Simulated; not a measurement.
**Formation energy and levels of the substitutional impurity Cd_B in BP (F-43m)**

Wanted: the transition levels of a substitutional impurity in BP (F-43m), from a cell of 54 host atoms with 1 B taken out and 1 Cd put in.

Main program and level: unnamed code; place-levels on r2SCAN runs: charge-transition levels and formation energies with image-charge correction and potential alignment at the atomic sites; PAW set soft_1.

In doubt: warnings of the run leave room for a lower electronic state (in some of the runs), so energies may not be the lowest and differences between runs may mislead.

## Step 1: Set-up

The cell holds 54 atoms: 26 B, 27 P and 1 Cd. Cell: a = 9.623 Å, b = 9.623 Å, c = 9.623 Å, α = 60.0°, β = 60.0°, γ = 60.0°. It derives from BP (space group F-43m). Nearest the centre at fractional (0.667, 0.333, 0.667): Cd47 at 0.00 Å, P22 at 1.96 Å, P40 at 1.96 Å, P24 at 1.96 Å, P28 at 1.96 Å, B41 at 3.21 Å, B35 at 3.21 Å, B29 at 3.21 Å.

Known beforehand: the electronic dielectric constant, 9.31, and the static one, 9.42, computed on the host (DFPT, PBEsol, on the r2SCAN cell), and a cell off the functional's own equilibrium shifts the ionic part.

The cell's shortest repeat is 9.6 Å.

## Step 2: What was run first

Levels follow from differences of total energies between charge states, each relaxed by itself.

Random displacements of about 0.05 Å break the site symmetry at the start, so that the relaxation can reach a distorted minimum if there is one. Forces are taken on a 2×2×2 shifted mesh. The cell holds 1 electron more than the neutral one, with a uniform background that keeps it neutral on the whole.

The sampling was tested on the host first: at the k-points planned (1x1x1 shifted 0.25 0.25 0.25) its energy lies 0.152 eV an atom from the dense-mesh value, so the final energies take a denser sampling.

One of the inputs; charge, spin and start change from state to state.

File qm1.relax/input.yaml:

```yaml
crystal:
  lattice:
    - [0.0, 6.80455623, 6.80455623]
    - [6.80455623, 0.0, 6.80455623]
    - [6.80455623, 6.80455623, 0.0]
  atoms:
    - { symbol: B, position: [0.0, 0.0, 0.0] }
    - { symbol: P, position: [0.25, 0.25, 0.25] }
[... 2 atom lines left out ...]
    - { symbol: B, position: [0.0, 0.0, 0.66666667] }
    - { symbol: P, position: [0.25, 0.25, 0.91666667] }
[... 2 atom lines left out ...]
    - { symbol: B, position: [0.0, 0.33333333, 0.33333333] }
    - { symbol: P, position: [0.25, 0.58333333, 0.58333333] }
    - { symbol: B, position: [0.0, 0.33333333, 0.66666667] }
[... 10 atom lines left out ...]
    - { symbol: P, position: [0.58333333, 0.25, 0.58333333] }
[... 1 atom line left out ...]
    - { symbol: P, position: [0.58333333, 0.25, 0.91666667] }
    - { symbol: B, position: [0.33333333, 0.33333333, 0.0] }
    - { symbol: P, position: [0.58333333, 0.58333333, 0.25] }
[... 1 atom line left out ...]
    - { symbol: P, position: [0.58333333, 0.58333333, 0.58333333] }
    - { symbol: B, position: [0.33333333, 0.33333333, 0.66666667] }
[... 5 atom lines left out ...]
    - { symbol: B, position: [0.33333333, 0.66666667, 0.66666667] }
[... 1 atom line left out ...]
    - { symbol: B, position: [0.66666667, 0.0, 0.0] }
[... 2 atom lines left out ...]
    - { symbol: P, position: [0.91666667, 0.25, 0.58333333] }
    - { symbol: B, position: [0.66666667, 0.0, 0.66666667] }
[... 1 atom line left out ...]
    - { symbol: B, position: [0.66666667, 0.33333333, 0.0] }
[... 1 atom line left out ...]
    - { symbol: B, position: [0.66666667, 0.33333333, 0.33333333] }
[... 1 atom line left out ...]
    - { symbol: Cd, position: [0.66666667, 0.33333333, 0.66666667] }
[... 3 atom lines left out ...]
    - { symbol: B, position: [0.66666667, 0.66666667, 0.33333333] }
[... 1 atom line left out ...]
    - { symbol: B, position: [0.66666667, 0.66666667, 0.66666667] }
    - { symbol: P, position: [0.91666667, 0.91666667, 0.91666667] }
  host:
    repeats: [3, 3, 3]
    atoms:
      - { symbol: B, position: [0.0, 0.0, 0.0] }
      - { symbol: P, position: [0.75, 0.75, 0.75] }
total_charge: -1
basis:
  ecutwfc: 500
  xc_grid: 2
hamiltonian:
  xc: r2scan
  pseudopotentials: { kind: paw, paw: { folder: soft_1 } }
kpoints:
  mp_grid: { grid: [2, 2, 2], shift: [0.5, 0.5, 0.5] }
scf:
  occupations: { method: fixed }
  max_iter: 60
output:
  forces: true
  charged_corrections:
    epsilon: 9.31
    static_epsilon: 9.42
    defect_position: [0.666667, 0.333333, 0.666667]
relax:
  f_tol: 0.02
  max_steps: 80
  random_displacement: { amplitude: 0.05, seed: 7924 }
checkpoint:
  write: "../qm1.relax.run"
  compress: false
  write_wavefunctions: true
  write_every: 100000
```

Launch:

```bash
$ dft run input.yaml --threads 4 --pin off --max-ram 7536MiB --backend cpu --events-out ev --progress --plain --runs-dir out
```

The run of this state that the levels use, under r2SCAN:

File qm1.point/input.yaml:

```yaml
crystal:
  checkpoint: "../qm1.relax.run"
  host: checkpoint
total_charge: -1
basis:
  ecutwfc: 500
  xc_grid: 2
hamiltonian:
  xc: r2scan
  pseudopotentials: { kind: paw, paw: { folder: soft_1 } }
kpoints:
  mp_grid: { grid: [2, 2, 2], shift: [0.5, 0.5, 0.5] }
scf:
  occupations: { method: fixed }
  max_iter: 60
output:
  forces: true
  eigenvalues: true
  charged_corrections:
    epsilon: 9.31
    static_epsilon: 9.42
    defect_position: [0.666667, 0.333333, 0.666667]
  eigenstates: { localisation: true }
  populations: true
  band_densities: [{ bands: [v1, v1] }, { bands: [c1, c1] }]
  write_density: true
  write_potential: true
  volumetric_format: npy
  elf: true
checkpoint:
  read: "../qm1.relax.run"
  write: "../qm1.point.run"
  compress: false
  write_wavefunctions: false
  write_every: 100000
```

Relaxations under r2SCAN at a 2×2×2 shifted mesh; times on 4 threads of Arm Neoverse V1, shared host:

| charge | moment (μB) | occupations | outcome | steps | largest displacement against the far atoms (Å) | time |
| --- | --- | --- | --- | --- | --- | --- |
| −1 | 0 | fixed | converged | 6 | 0.30 | 2.9 min |
| 0 | 1 | fixed | converged | 8 | 0.33 | 10 min |
| +1 | 0 | fixed | converged | 9 | 0.35 | 4.2 min |
| +1 | 2 | fixed | converged | 5 | 0.35 | 6.4 min |

Single points under r2SCAN at a 2×2×2 shifted mesh; times on 4 threads of Arm Neoverse V1, shared host:

| charge | moment (μB) | occupations | outcome | time |
| --- | --- | --- | --- | --- |
| −1 | 0 | fixed | converged | 30 s |
| 0 | 1 | fixed | converged | 60 s |
| +1 | 0 | fixed | converged | 29 s |
| +1 | 2 | fixed | converged | 58 s |

Distances (Å) from Cd47 to the nearest atoms after relaxation with r2SCAN:

| charge | moment (μB) | 1. | 2. | 3. | 4. | 5. | 6. |
| --- | --- | --- | --- | --- | --- | --- | --- |
| −1 | 0 | P 2.27 | P 2.27 | P 2.27 | P 2.27 | B 3.25 | B 3.25 |
| 0 | 1 | P 2.27 | P 2.28 | P 2.30 | P 2.30 | B 3.24 | B 3.24 |
| +1 | 0 | P 2.27 | P 2.31 | P 2.31 | P 2.33 | B 3.22 | B 3.22 |
| +1 | 2 | P 2.31 | P 2.31 | P 2.31 | P 2.31 | B 3.24 | B 3.25 |

## Step 3: place-levels, r2SCAN

A charged cell interacts with its images and the background, and its potential has another zero than the host's. place-levels removes the first by a point-charge model, screened by the static dielectric constant since the ions have relaxed around the charge, and the second by comparing potentials at atoms far from the defect.

The host is a run of the defect-free crystal in the same cutoffs, grids and k-points, so that basis and sampling errors cancel in part in the differences. The host is run in a cell of 2 atoms on a matching mesh. Its band edges are searched through the zone by a band path, so the gap is smaller than, or equal to, that on the mesh. Chemical potentials are energies per atom of B (alpha-rhombohedral (B12)) and Cd (hcp), run with the same functional and cutoff.

File levels.point.yaml:

```yaml
host:
  run: host.point.run
states: [qm1.point.run, q0_M1.point.run, qp1.point.run, qp1_M2.point.run]
geometry_from:
  qm1.point.run: qm1.relax.run
  q0_M1.point.run: q0_M1.relax.run
  qp1.point.run: qp1.relax.run
  qp1_M2.point.run: qp1_M2.relax.run
  host.point.run: host.relax.run
chemical_potentials:
  B:
    energy: -156.554104
    dataset: <sha256 of the dataset>
  Cd:
    energy: -8268.253598
    dataset: "<sha256 of the dataset>"
epsilon: 9.31
static_epsilon: 9.42
vertical:
  - { from: qm1.point.run, to: qm1.point_neutral.run }
  - { from: qp1.point.run, to: qp1.point_neutral.run }
  - { from: qp1_M2.point.run, to: qp1_M2.point_neutral.run }
```

Launch:

```bash
$ dft place-levels levels.point.yaml -- --threads 4 --pin off --max-ram 7536MiB
```

Numbers of over 12 decimals in the logs are rounded to 6 here.

The log of the run:

```text
[... repeated set-up lines and file paths are left out, and long positions are rounded to six places ...]
(+1/0) 0.159 eV above the valence edge, 1.248 eV under the conduction edge
(0/-1) 0.702 eV above the valence edge, 0.705 eV under the conduction edge
formation energy of charge +1: +5.796 eV with the Fermi level at the valence edge
formation energy of charge 0: +5.955 eV with the Fermi level at the valence edge
formation energy of charge -1: +6.657 eV with the Fermi level at the valence edge
vertical -1 to 0: no energy, since no alignment is typed
  the change from vertical[0].from (qm1.point.run) to vertical[0].to (qm1.point_neutral.run): by its potential at epsilon 9.31 it stands at 0.638 0.292 0.620, with an rms radius of about 2.8 Å (1.8 1.5 1.4 Å across the planes of the cell's vectors); [...]
vertical +1 to 0: no energy, since no alignment is typed
  the change from vertical[1].from (qp1.point.run) to vertical[1].to (qp1.point_neutral.run): by its potential at epsilon 9.31 it stands at 0.613 0.279 0.621, with an rms radius of about 3.1 Å (1.7 1.7 1.9 Å across the planes of the cell's vectors); [...]
vertical +1 to 0: no energy, since no alignment is typed
  the change from vertical[2].from (qp1_M2.point.run) to vertical[2].to (qp1_M2.point_neutral.run): by its potential at epsilon 9.31 it stands at 0.611 0.273 0.606, with an rms radius of about 2.0 Å (1.4 1.1 1.0 Å across the planes of the cell's vectors); [...]
  edges by r2scan, gap 1.407 eV; the host is sampled to repeats of 19.25 Å
  the defect's cells are sampled to repeats of 19.25 Å, like sampling
  charge +1: -32865.7234 eV with its correction of +0.588 eV, at epsilon 9.42, aligned at sites: +0.3303 eV, mean over 19 atomic sites at or beyond 4.81 Å from the defect at [0.6667, 0.3333, 0.6667], with +0.000000 for the charge's moments and without [...]
  charge 0: +0.000 eV for its dipole among its images, +0.000 omitted
  charge -1: -32846.4036 eV with its correction of -0.199 eV, at epsilon 9.42, aligned at sites: +0.4569 eV, mean over 19 atomic sites at or beyond 4.81 Å from the defect at [0.6667, 0.3333, 0.6667], with +0.000000 for the charge's moments and without [...]
  charge +1: states[2] (qp1.point.run) stands 0.018 eV higher, with a moment of 0.00 μB against 2.00
  of states[3] (qp1_M2.point.run): it parts from the run at its places by a charge that spreads by about 1.4 Å along one vector (1.4 Å or more is wide), by its potential at epsilon 9.31, taken for that of held ions (one typed too small widens it), where the [...]
  of states[1] (q0_M1.point.run): its alignment with the host at atomic sites is doubtful: the mean over the far sites moves by +0.0903 eV from their farther parts to their nearer, more than 0.05 eV. [...]
  of states[0] (qm1.point.run): it parts from the run at its places by a charge that spreads by about 1.8 Å along one vector (1.4 Å or more is wide), by its potential at epsilon 9.31, taken for that of held ions (one typed too small widens it), where the cell [...]
  of states[2] (qp1.point.run): it parts from the run at its places by a charge that spreads by about 1.9 Å along one vector (1.4 Å or more is wide), by its potential at epsilon 9.31, taken for that of held ions (one typed too small widens it), where the cell [...]
  of vertical[0].from (qm1.point.run): it parts from the run at its places by a charge that spreads by about 1.8 Å along one vector (1.4 Å or more is wide), by its potential at epsilon 9.31, taken for that of held ions (one typed too small widens it), where [...]
  of vertical[0].to (qm1.point_neutral.run): band_overlap_at_count; minimisation_begun; stability_check_not_made
  of vertical[1].from (qp1.point.run): band_overlap_at_count; of the run under geometry_from: band_overlap_at_count; [...]
  of vertical[1].to (qp1.point_neutral.run): band_overlap_at_count; stability_check_not_made
  of vertical[2].from (qp1_M2.point.run): stability_check_not_made; [...]
  of vertical[2].to (qp1_M2.point_neutral.run): band_overlap_at_count; minimisation_begun; stability_check_not_made
```

Wall time 0.51 s (4 threads of Arm Neoverse V1, shared host).

Levels between the charges placed, in eV above the valence top:

|  | gap (eV) | (+1/0) | (0/−1) |
| --- | --- | --- | --- |
| r2SCAN | 1.41 | 0.16 | 0.70 |

Corrections by state:

| charge | moment (μB) | image terms and alignment (eV) | band filling (eV) | ε used | over the lowest of its charge, as the program ranks them, band filling apart (eV) |
| --- | --- | --- | --- | --- | --- |
| +1 | 2.0 | 0.588 | - | 9.42 | 0.000 |
| 0 | 1.0 | 0.000 | - | - | 0.000 |
| −1 | 0.0 | -0.199 | - | 9.42 | 0.000 |
| +1 | 0.0 | 0.573 | - | 9.42 | 0.018 |

The charged structures listed were also run neutral, and place-levels reads from each pair, by the potential or the spins, how wide the charge is by which they differ; that can be the carrier of either run.

| charge | rms radius (Å) | spread where it is widest against the cell (Å) | wide from (Å) | reading |
| --- | --- | --- | --- | --- |
| +1 | 2.0 | 1.37 | 1.36 | wide |
| −1 | 2.8 | 1.80 | 1.36 | wide |

The neutral runs of these pairs need not share the spin of the lowest neutral state, and very wide values only mean spread over the cell.

From the program's caveats on the states, each cut to its opening words:

- charge +1 (2 μB): it parts from the run at its places by a charge that spreads by about 1.4 Å along one vector (1.4 Å or more is wide), by its potential at epsilon 9.31, taken [...]
- charge +1 (2 μB): its alignment with the host at atomic sites is doubtful: the mean over the far sites moves by -0.0581 eV from their farther parts to their nearer, more than [...]
- charge +1 (2 μB), 0 (1 μB): flagged: stability check not made
- charge 0 (1 μB): its alignment with the host at atomic sites is doubtful: the mean over the far sites moves by +0.0903 eV from their farther parts to their nearer, more than [...]
- charge 0 (1 μB), +1: filled levels lie above empty ones at the fixed electron count
- charge −1: it parts from the run at its places by a charge that spreads by about 1.8 Å along one vector (1.4 Å or more is wide), by its potential at epsilon 9.31, taken [...]
- charge −1: its alignment with the host at atomic sites is doubtful: the mean over the far sites moves by +0.2280 eV from their farther parts to their nearer, more than [...]
- charge +1: it parts from the run at its places by a charge that spreads by about 1.9 Å along one vector (1.4 Å or more is wide), by its potential at epsilon 9.31, taken [...]

The host's formation energy from the elements is -0.484 eV per atom; it sets how far the chemical potentials can move.

Limit set by the element alone; other compounds of these elements are not counted. Chemical potentials from the elements' reference states: B 0.00 eV, P -0.97 eV, Cd 0.00 eV. Formation energy by charge state (B-rich; gap 1.41 eV):

| charge | at valence top (eV) | at conduction bottom (eV) | correction included (eV) |
| --- | --- | --- | --- |
| +1 | 5.80 | 7.20 | 0.59 |
| 0 | 5.96 | 5.96 | 0.00 |
| −1 | 6.66 | 5.25 | -0.20 |

Fermi level (eV), lowest formation energy (eV) and a bar from the least value:
```
     0.00       5.80 #######################
     0.13       5.92 #############################
     0.26       5.96 ##############################
     0.38       5.96 ##############################
     0.51       5.96 ##############################
     0.64       5.96 ##############################
     0.77       5.89 ###########################
     0.90       5.76 ######################
     1.02       5.63 ################
     1.15       5.51 ###########
     1.28       5.38 #####
     1.41       5.25
```

Limit set by the element alone; other compounds of these elements are not counted. Chemical potentials from the elements' reference states: P 0.00 eV, B -0.97 eV, Cd 0.00 eV. Formation energies (P-rich), with the Fermi level at the valence top and at the conduction bottom (gap 1.41 eV):

| charge | at valence top (eV) | at conduction bottom (eV) | correction included (eV) |
| --- | --- | --- | --- |
| +1 | 4.83 | 6.23 | 0.59 |
| 0 | 4.99 | 4.99 | 0.00 |
| −1 | 5.69 | 4.28 | -0.20 |

(Fermi level (eV), lowest formation energy (eV)): (0.00, 4.83), (0.13, 4.96), (0.26, 4.99), (0.38, 4.99), (0.51, 4.99), (0.64, 4.99), (0.77, 4.92), (0.90, 4.79), (1.02, 4.66), (1.15, 4.54), (1.28, 4.41), (1.41, 4.28)

## Step 4: What came out

```yaml
gap_of_the_host: 1.41 eV (r2SCAN)
level_plus_1_over_0: 0.16 eV above the valence top
level_0_minus_1: 0.70 eV above the valence top
lowest_of_the_charges_placed_just_above_the_valence_top_0p02_ev: +1
lowest_of_the_charges_placed_just_below_the_conduction_bottom_0p02_ev: −1
lowest_formation_energy_at_mid_gap_of_the_charges_run_b_rich: 5.95 eV
lowest_formation_energy_at_mid_gap_of_the_charges_run_p_rich: 4.99 eV
```

In words: Of the charges placed (−1, 0 and +1), the lowest changes at 0.16 eV (+1/0) and 0.70 eV (0/−1) above the valence top, in a gap of 1.41 eV. (+1/0) lies nearer to a band edge than the share of the finite-size correction in it (0.59 eV), and that correction holds for a localised charge alone. Charges above +1 and below −1 were not placed, so these runs say nothing of levels that involve them. States placed: +1 at 2 μB and 0 μB; 0 at 1 μB; −1 at 0 μB. Other spin states or structures, where not listed, weren't placed. Cd is taken at its element; compounds, which aren't counted here, bound the chemical potentials and would shift these formation energies. The program doubts the alignment of potentials for at least one state, a sign that the cell is small. Limits: r2SCAN makes the gap too small and tends to spread out bound carriers; spin–orbit coupling, which can matter with heavy atoms, is left out.

[Logs are printed without paths, hosts, clocks, repeated set-up lines and the standing remarks that a program may print on its own settings, such as how far it seeks lower states.]

[Hosts, paths, dates, database ids (printed as entryN), source tags and the programs' standing remarks are cut or masked in the printed files.]

[Where a table of states has a column of steps, it counts the stored structures, which are thinned; the runs took as many ionic steps or more.]

[A defect's name tells the site on which it was built; relaxed atoms can leave that site.]

[For some hosts the program warned that the k-mesh of the response run may be too coarse for force constants and the static dielectric constant; such warnings are not shown here.]
